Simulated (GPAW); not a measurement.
FeAs2 (Lollingite), treated twice.

It takes space group Pnnm (No. 58, orthorhombic). Conventional cell: a = 5.301 Å, b = 5.986 Å, c = 2.882 Å, α = 90.00°, β = 90.00°, γ = 90.00°. Fe has 6 As at 2.36 to 2.39 Å nearest. Nearest to As lie 3 Fe at 2.36 to 2.39 Å and 1 As at 2.49 Å. Farther neighbours are not listed.

```xyz
6
Lattice="5.3012 0.0000 0.0000 0.0000 5.9858 0.0000 0.0000 0.0000 2.8822" Properties=species:S:1:pos:R:3 pbc="T T T"
Fe    0.0000    0.0000    0.0000
Fe    2.6506    2.9929    1.4411
As    0.9346    2.1693    0.0000
As    4.3666    3.8165    0.0000
As    3.5852    0.8236    1.4411
As    1.7160    5.1622    1.4411
```

The cell and positions come from the Crystallography Open Database and are kept as given unless a step says otherwise.

The first (GPAW, G0W0 on LDA, PAW, 2×2×4 mesh, 148 bands, screening to 80 eV, Godby-Needs plasmon pole) moved the gap on the mesh from 0.28 eV to 0.47 eV.

What gap does the second give (GPAW, G0W0 on LDA, PAW, 2×2×4 mesh, 148 bands, screening to 80 eV, multipole)?

0.47 eV, that is −0.003 eV from the first. These two treatments agree here; that need not hold for other pole counts or grids.

These stock PAW sets were not made for GW; the filled d or f shell of As lies in the frozen core, which bears on start and correction.

The 2×2×4 mesh is coarse for this cell, which bears on the long-range parts of exchange and screening.

Measured cost of this study's runs, whether or not they are used above (GPAW, LDA, FeAs2, 6 atoms, k-mesh 2×2×4, cutoff 600 eV), all on 4 MPI ranks of Arm Neoverse V2, shared host:

| run | bands | screening cutoff | frequencies | wall time |
| --- | --- | --- | --- | --- |
| states at fixed density | 158 | – | – | 65 s |
| G0W0 | 148 | 80 eV | plasmon pole | 43 s |
| G0W0 | 148 | 80 eV | – | 59 s |

Each time is that of one step. Some steps read the files of earlier runs, which need not all be listed here.

[Paths, hosts, dates, memory and timing lines, banners, echoed tables and standing remarks are left out of the program output.]

[Logs are printed without paths, hosts, clocks, repeated set-up lines and the standing remarks that a program may print on its own settings, such as how far it seeks lower states.]

[Runs of the session that timed out or met a known fault of the program may be left out.]

[Hosts, paths, dates, database ids (printed as entryN), source tags and the programs' standing remarks are cut or masked in the printed files.]
